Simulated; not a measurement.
# Lattice dynamics of CuCl (P6_3mc), part 2 of 3

Aim: the vibrations of CuCl (P6_3mc), their spectra, and whether the structure is stable.

DFT PBEsol, scalar-relativistic, plane waves, PAW; PAW set soft_1.

So far. Step 4 (Relaxing to small forces for the phonons): The largest force component left is 0.27 meV/Å and the pressure is -0.001 GPa, within the tolerances set. The cell now holds 18.49 Å³/atom. The relaxed cell has a = 3.717, c = 6.183 Å (conventional setting).

## 5. Linear response at the zone centre

The zone centre comes first: it holds the modes that light can see, as far as symmetry allows. The response to a homogeneous field gives the Born charges and the dielectric tensor, and its change with displacement the Raman tensors.

input.yaml reads:

```yaml
crystal:
  lattice:
    - [3.716761596, 0.0, 0.0]
    - [-1.858380798, 3.2188099619, 0.0]
    - [0.0, 0.0, 6.1833216821]
  atoms:
    - { symbol: Cu, position: [0.3333333333, 0.6666666667, 0.0086890026] }
    - { symbol: Cu, position: [0.6666666667, 0.3333333333, 0.5086890026] }
    - { symbol: Cl, position: [0.3333333333, 0.6666666667, 0.3763109974] }
    - { symbol: Cl, position: [0.6666666667, 0.3333333333, 0.8763109974] }
kpoints:
  mp_grid: { grid: [12, 12, 6] }
hamiltonian:
  xc: pbesol
  pseudopotentials: { kind: paw, paw: { folder: soft_1 }, xc_functional: pbe }
scf:
  occupations: { method: fixed }
output:
  eigenvalues: true
phonons:
  method: dfpt
  dielectric: true
  rigid_motions: translations
  raman: true
```

On the command line:

```sh
> dft run input.yaml --threads 4 --pin off --max-ram 10240MiB --backend cpu --events-out ev --progress --plain --runs-dir out
```

Numbers of over 12 decimals in the logs are rounded to 6 here.

The log of the run:

```text
[...]
Crystal: 4 atoms, lattice volume = 73.974 Å³
Basis set: ecut = 420 eV, 1425 PW (Γ), exchange–correlation on 50×50×96 points (8 copies of the dense FFT grid, shifted against one another)
Bands: 32, of which v1, the nominal top of the filled ones, is band 26 counted from 1 (25 counted from 0)
Symmetry: 12 space group operations
k-points: 242 of 864 (irreducible under 2 space group operations, time reversal used)
[...]
SCF iter   1: F=—  HF=-15302.089289 eV  |F-HF|=—  |Δ(HF+E_count)|=         —  Δρ=9.44e-2  dr2=5.79e0  ethr=3.10e-3  ⟨swp⟩=5.2  Hψ=28885  notcnv=0  defer=953
[...]
SCF iter  12: F=-15300.643361 eV  HF=-15300.643361 eV  |F-HF|=1.82e-11  |Δ(HF+E_count)|=  4.40e-10  Δρ=1.44e-7  dr2=1.63e-11  ethr=1.00e-12  ⟨swp⟩=14.0  Hψ=55185  notcnv=0
SCF 1 converged in 12 iterations: F = -15300.643361 eV  dr2 = 1.63e-11
[...]
DFPT response loops at Γ: preconditioner auto → Resta (q_TF=auto, 2.573 Å⁻¹)  ε∞=10.0 (no band partly filled); β = 1.00, the filter's whole step (`scf.mixing.beta` (0.50) is not read by the response loops at its default; to damp them type it under 1.00, their step now; it binds the ground state too); Broyden in place of MSR1
── the response to a field inside a basis, on 14×14×8 k-points: an SCF that follows is theirs, and a resumed run solves both again ──
Bands: 27, of which v1, the nominal top of the filled ones, is band 26 counted from 1 (25 counted from 0)
k-points: 224
[...]
Eigensolver: Dense (224 Hₖ)
SCF iter   1: F=—  HF=-15300.635653 eV  |F-HF|=—  |Δ(HF+E_count)|=         —  Δρ=3.89e-4  dr2=3.53e-5  ethr=1.00e-1
[...]
SCF iter   7: F=-15300.635653 eV  HF=-15300.635653 eV  |F-HF|=2.02e-10  |Δ(HF+E_count)|=   3.11e-9  Δρ=3.01e-7  dr2=8.60e-11  ethr=1.85e-12
SCF 1 converged in 7 iterations: F = -15300.635653 eV  dr2 = 8.60e-11
[...]
WARN: field response: ε∞ stands inside a basis, on 14×14×8 points; the force constants stand on the 12×12×6 k-mesh, whose period is 12.48 times the interband length at k = (0.0000, 0.0000, 0.0000), direct gap 0.597 eV, under 14: take them and everything formed from them as unconverged, and compare with a denser kpoints.mp_grid
SCF converged after 12 iterations
Free energy (F): -15300.643361 eV
[...]
Internal energy: -15300.643361 eV  (E = F + TS)
E sigma→0 (E₀):  -15300.643361 eV
Fermi energy:    8.033473 eV
[...]
--- Band table (eV; the first three rows and the last of 242) ---
  k-point 0: bands = [... 22 lower, 7.3416, 7.9700, 8.0335, 8.0335, 8.6302, 10.9206, 14.5873, 14.6898, ... 2 higher]
  k-point 1: bands = [... 22 lower, 7.3792, 7.7190, 7.9803, 7.9803, 9.0424, 10.8960, 14.3721, 14.7115, ... 2 higher]
  k-point 2: bands = [... 22 lower, 7.4901, 7.4901, 7.8393, 7.8393, 9.7618, 10.7732, 13.9941, 14.2413, ... 2 higher]
  k-point 241: bands = [... 22 lower, 6.8262, 6.8262, 7.1526, 7.1526, 12.1373, 12.1373, 13.6876, 13.6876, ... 2 higher]
--- Phonons (Γ-DFPT): 4 representative perturbations + reference, on 242 of 864 k-points (Σ response iterations 13) ---
  k mesh reduced under 2 symmetry operations, with k and −k counted as one. Each operation leaves every solved perturbation unchanged. A smaller set is not considered because the run solves the response to a homogeneous field
  ASR residual: 1.013e-4 → 0.000e0 eV/Å²; symmetrization residual: 3.701e-6 eV/Å²
  ASR residual per site (eV/Å²): 1.01e-4 1.01e-4 3.08e-5 3.08e-5
  Γ frequencies (cm⁻¹): 0.00 0.00 0.00 36.46 36.46 120.58 167.26 167.26 184.64 196.58 196.58 274.29
  ε∞ (high-frequency dielectric tensor):
        5.356418     0.000000    -0.000000
        0.000000     5.356418     0.000000
       -0.000000     0.000000     5.647468
  ε⁰ (static dielectric tensor: ions relaxed, cell fixed):
        7.466186    -0.000000     0.000000
       -0.000000     7.466186     0.000000
        0.000000     0.000000     7.575162
  ε⁰ − ε∞ (ionic part):
        2.109768    -0.000000     0.000000
       -0.000000     2.109768     0.000000
        0.000000     0.000000     1.927694
  softest optical mode at Γ: 36.46 cm⁻¹; the repairs (sum rule, projections) moved no ω² at Γ by more than (0.88 cm⁻¹)²
  Born effective charges Z* (e; rows j = field, columns β = displacement):
    site 0:
         1.00477    0.00000   -0.00000
        -0.00000    1.00477   -0.00000
         0.00000   -0.00000    1.06022
    site 1:
         1.00477    0.00000    0.00000
        -0.00000    1.00477   -0.00000
        -0.00000   -0.00000    1.06022
    site 2:
        -1.00477   -0.00000    0.00000
         0.00000   -1.00477    0.00000
        -0.00000    0.00000   -1.06022
    site 3:
        -1.00477    0.00000   -0.00000
         0.00000   -1.00477   -0.00000
        -0.00000   -0.00000   -1.06022
  Z* charge neutrality: 1.017e-3 e pre-enforcement
  solved inside a basis spanned on kpoints, on 14×14×8 k-points transformed towards the longest dipole: ε∞ is read to err by 1.9e-2, Z* by 2.1e-2 e (field_mesh: kpoints solves on kpoints); Z* is corrected for what the basis lacks
  Raman tensors (in the event stream and the table raman_tensors.tsv): an entry may err by 6.9e-2 Å², one of the second-order susceptibility by 2.0e0 pm/V (basis, points and sum rule); their sum over the sites missed zero by 8.778e-4 Å² ahead of its enforcement
  optical modes at Γ without the LO–TO term, one row a degenerate level:
      ω (cm⁻¹)  modes    IR ((D/Å)²/amu)  static Raman (Å⁴/amu)  depolarisation
         36.46      2             0.0000                 6.0204           0.750
        120.58      1             0.0000                 0.0000               —
        167.26      2             4.0942                73.4768           0.750
        184.64      1             2.2793                51.3408           0.702
        196.58      2             0.0000               104.0359           0.750
        274.29      1             0.0000                 0.0000               —
  optical modes at Γ + LO–TO along q̂ = [1.0000, 0.0000, 0.0000]:
      ω (cm⁻¹)  modes    IR ((D/Å)²/amu)  static Raman (Å⁴/amu)  depolarisation
         36.46      2             0.0000                 6.0204           0.750
        120.58      1             0.0000                 0.0000               —
        167.26      1             2.0471                36.7384           0.750
        184.64      1             2.2793                51.3408           0.702
        196.58      2             0.0000               104.0359           0.750
        197.47      1             2.0471               248.0335           0.750
        274.29      1             0.0000                 0.0000               —
  optical modes at Γ + LO–TO along q̂ = [0.0000, 1.0000, 0.0000]:
      ω (cm⁻¹)  modes    IR ((D/Å)²/amu)  static Raman (Å⁴/amu)  depolarisation
         36.46      2             0.0000                 6.0204           0.750
        120.58      1             0.0000                 0.0000               —
        167.26      1             2.0471                36.7384           0.750
        184.64      1             2.2793                51.3408           0.702
        196.58      2             0.0000               104.0359           0.750
        197.47      1             2.0471               248.0335           0.750
        274.29      1             0.0000                 0.0000               —
  optical modes at Γ + LO–TO along q̂ = [0.0000, 0.0000, 1.0000]:
      ω (cm⁻¹)  modes    IR ((D/Å)²/amu)  static Raman (Å⁴/amu)  depolarisation
         36.46      2             0.0000                 6.0204           0.750
        120.58      1             0.0000                 0.0000               —
        167.26      2             4.0942                73.4768           0.750
        196.58      2             0.0000               104.0359           0.750
        213.84      1             2.2793               431.0244           0.694
        274.29      1             0.0000                 0.0000               —
```

The job ended after 19 min (4 threads of Arm Neoverse V1, shared host; peak memory 3 GiB).

This step gave:

```
sum-rule residual before enforcement                    : 1.01e-4 eV/Å²
miss of the charge sum rule                             : 0.001017 e
estimated error of the dielectric tensor                : 0.01885
estimated error of the Born charges                     : 0.02075 e
point group                                             : 6mm
highest optical mode at the zone centre (no LO-TO term) : 274.3 cm⁻¹
lowest optical zone-centre mode                         : 36.46 cm⁻¹
mean high-frequency dielectric constant                 : 5.453
largest Born charge (third of the trace)                : 1.023 e
mean static dielectric constant                         : 7.503
top of the zone-centre spectrum with the field          : 274.3 cm⁻¹
```

Without the LO-TO term. Patterns of degenerate modes are one choice out of their space. Modes at Γ, with each element's share of the kinetic energy:

| mode | frequency (cm⁻¹) | symmetry | Cu % | Cl % |
| --- | --- | --- | --- | --- |
| 1 | 0.0 | acoustic | 64 | 36 |
| 2 | 0.0 | acoustic | 64 | 36 |
| 3 | 0.0 | acoustic | 64 | 36 |
| 4 | 36.5 | E2 | 77 | 23 |
| 5 | 36.5 | E2 | 77 | 23 |
| 6 | 120.6 | B1 | 95 | 5 |
| 7 | 167.3 | E1 | 36 | 64 |
| 8 | 167.3 | E1 | 36 | 64 |
| 9 | 184.6 | A1 | 36 | 64 |
| 10 | 196.6 | E2 | 23 | 77 |
| 11 | 196.6 | E2 | 23 | 77 |
| 12 | 274.3 | B1 | 5 | 95 |

Displacements in mode 4 (36.5 cm⁻¹), the largest set to 1:
```
Cu1  0.67 -1.00  0.00
Cu2 -0.67  1.00  0.00
Cl3 -0.49  0.74  0.00
Cl4  0.49 -0.74  0.00
```

Displacements in mode 8 (167.3 cm⁻¹), the largest set to 1:
```
Cu1 -0.56  0.01  0.00
Cu2 -0.56  0.01  0.00
Cl3  1.00 -0.02  0.00
Cl4  1.00 -0.02  0.00
```

Optical modes at the zone centre, without and with the macroscopic field of the longitudinal modes; each column is sorted by frequency, so a row need not hold one and the same mode. Modes with and without the field, by row:

| rank among optical modes | no field (cm⁻¹) | q along (1, 0, 0) (cm⁻¹) | q along (0, 0, 1) (cm⁻¹) |
| --- | --- | --- | --- |
| 1 | 36.5 | 36.5 | 36.5 |
| 2 | 36.5 | 36.5 | 36.5 |
| 3 | 120.6 | 120.6 | 120.6 |
| 4 | 167.3 | 167.3 | 167.3 |
| 5 | 167.3 | 184.6 | 167.3 |
| 6 | 184.6 | 196.6 | 196.6 |
| 7 | 196.6 | 196.6 | 196.6 |
| 8 | 196.6 | 197.5 | 213.8 |
| 9 | 274.3 | 274.3 | 274.3 |

Born charge (rows field, columns displacement) (e), principal values of the symmetric part by kind of site:

| atom | atoms with these values | low | middle | high | mean |
| --- | --- | --- | --- | --- | --- |
| Cu1 | 2 | 1.00 | 1.00 | 1.06 | 1.02 |
| Cl3 | 2 | -1.06 | -1.00 | -1.00 | -1.02 |

In full for Cl3:

```
-1.00  0.00  0.00
 0.00 -1.00  0.00
 0.00  0.00 -1.06
```

High-frequency dielectric tensor:

```
5.36 0.00 0.00
0.00 5.36 0.00
0.00 0.00 5.65
```

Static dielectric tensor (ions relaxed, fixed cell):

```
7.47 0.00 0.00
0.00 7.47 0.00
0.00 0.00 7.58
```

Transverse modes. Lines of the infrared spectrum (strongest = 100):

| position (cm⁻¹) | label | relative intensity |
| --- | --- | --- |
| 36 | E2 | 0.0 |
| 121 | B1 | 0.0 |
| 167 | E1 | 100 |
| 185 | A1 | 56 |
| 197 | E2 | 0.0 |
| 274 | B1 | 0.0 |

Activity x (w_L - w)^4 (n + 1)/w, 532 nm, 300 K; the tensors are static ones, while 532 nm light lies above the computed direct gap, where resonance would change the heights; modes without the macroscopic field alone. Lines of the Raman spectrum (strongest = 100):

| position (cm⁻¹) | label | relative intensity |
| --- | --- | --- |
| 36 | E2 | 100 |
| 121 | B1 | 0.0 |
| 167 | E1 | 75 |
| 185 | A1 | 45 |
| 197 | E2 | 82 |
| 274 | B1 | 0.0 |

Static second-order susceptibility (pm/V), twice the coefficient d of second-harmonic generation. Second order susceptibility, by row:

| field along | xx | yy | zz | yz | xz | xy |
| --- | --- | --- | --- | --- | --- | --- |
| x | 0 | 0 | 0 | 0 | 132 | 0 |
| y | 0 | 0 | 0 | 132 | 0 | 0 |
| z | 132 | 132 | -180.8 | 0 | 0 | 0 |

Before it was imposed, the acoustic sum rule was missed by 1.0e-4 eV/Å² and the charge sum rule by 0.0010 e. Small misses are needed for a sound result but don't prove that mesh and cutoff are converged. The lowest optical mode is real, 36.5 cm⁻¹.

The log warns of the k mesh: “the force constants stand on the 12×12×6 k-mesh, whose period is 12.48 times the interband length at k = (0.0000, 0.0000, 0.0000), direct gap 0.597 eV, under 14: take them and everything formed from them as unconverged”.

(Continued in part 3 of 3.)

[Logs are printed without paths, hosts, clocks, repeated set-up lines and the standing remarks that a program may print on its own settings, such as how far it seeks lower states.]

[Hosts, paths, dates, database ids (printed as entryN), source tags and the programs' standing remarks are cut or masked in the printed files.]
